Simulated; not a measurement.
```
MgPd (Pm-3m): from the cell to its phonons
1.0
     3.14216    0.00000    0.00000
     0.00000    3.14216    0.00000
     0.00000    0.00000    3.14216
Mg Pd
1 1
Direct
  0.00000 0.00000 0.00000
  0.50000 0.50000 0.50000
# method: DFT PBEsol, scalar-relativistic, plane waves, PAW
# program: unnamed code
# settings of one run: cutoff 420 eV, 16×16×16 k-mesh, 4×4×4 q-mesh, Methfessel-Paxton occupations, smearing width 0.2 eV
# cost: 4 runs, 15 min in all on 4 threads of Arm Neoverse N1, shared host (the runs of this entry)
# notes: The program’s warnings: eigensolver not converged. With no gap, or one that is small against the smearing, the frequencies hang on the k mesh and the smearing, most of all near Kohn anomalies. A phonon run warned that its eigensolver left some bands unconverged in a pass. These are harmonic frequencies at zero temperature: anharmonic shifts, linewidths and thermal expansion are left out.
# space group after relaxation (within 0.01 Å): Pm-3m
# volume per atom: 15.5 Å³
# electronic character: no gap on this mesh
# highest optical mode at the zone centre (no LO-TO term): 248 cm⁻¹
# lowest optical zone-centre mode: 248 cm⁻¹
# lowest mode on the q mesh (acoustic modes at Γ apart): 57.1 cm⁻¹
# highest frequency on the path or at a solved wavevector: 321 cm⁻¹
# zero-point energy per atom: 34.2 meV
# heat capacity at 300 K: 23.1 J/(mol atoms K)
# vibrational entropy at 300 K: 32.3 J/(mol atoms K)
# Debye temperature (second moment): 377 K
# imaginary modes on the 4×4×4 q mesh: none
```

[Logs are printed without paths, hosts, clocks, repeated set-up lines and the standing remarks that a program may print on its own settings, such as how far it seeks lower states.]

[Hosts, paths, dates, database ids (printed as entryN), source tags and the programs' standing remarks are cut or masked in the printed files.]
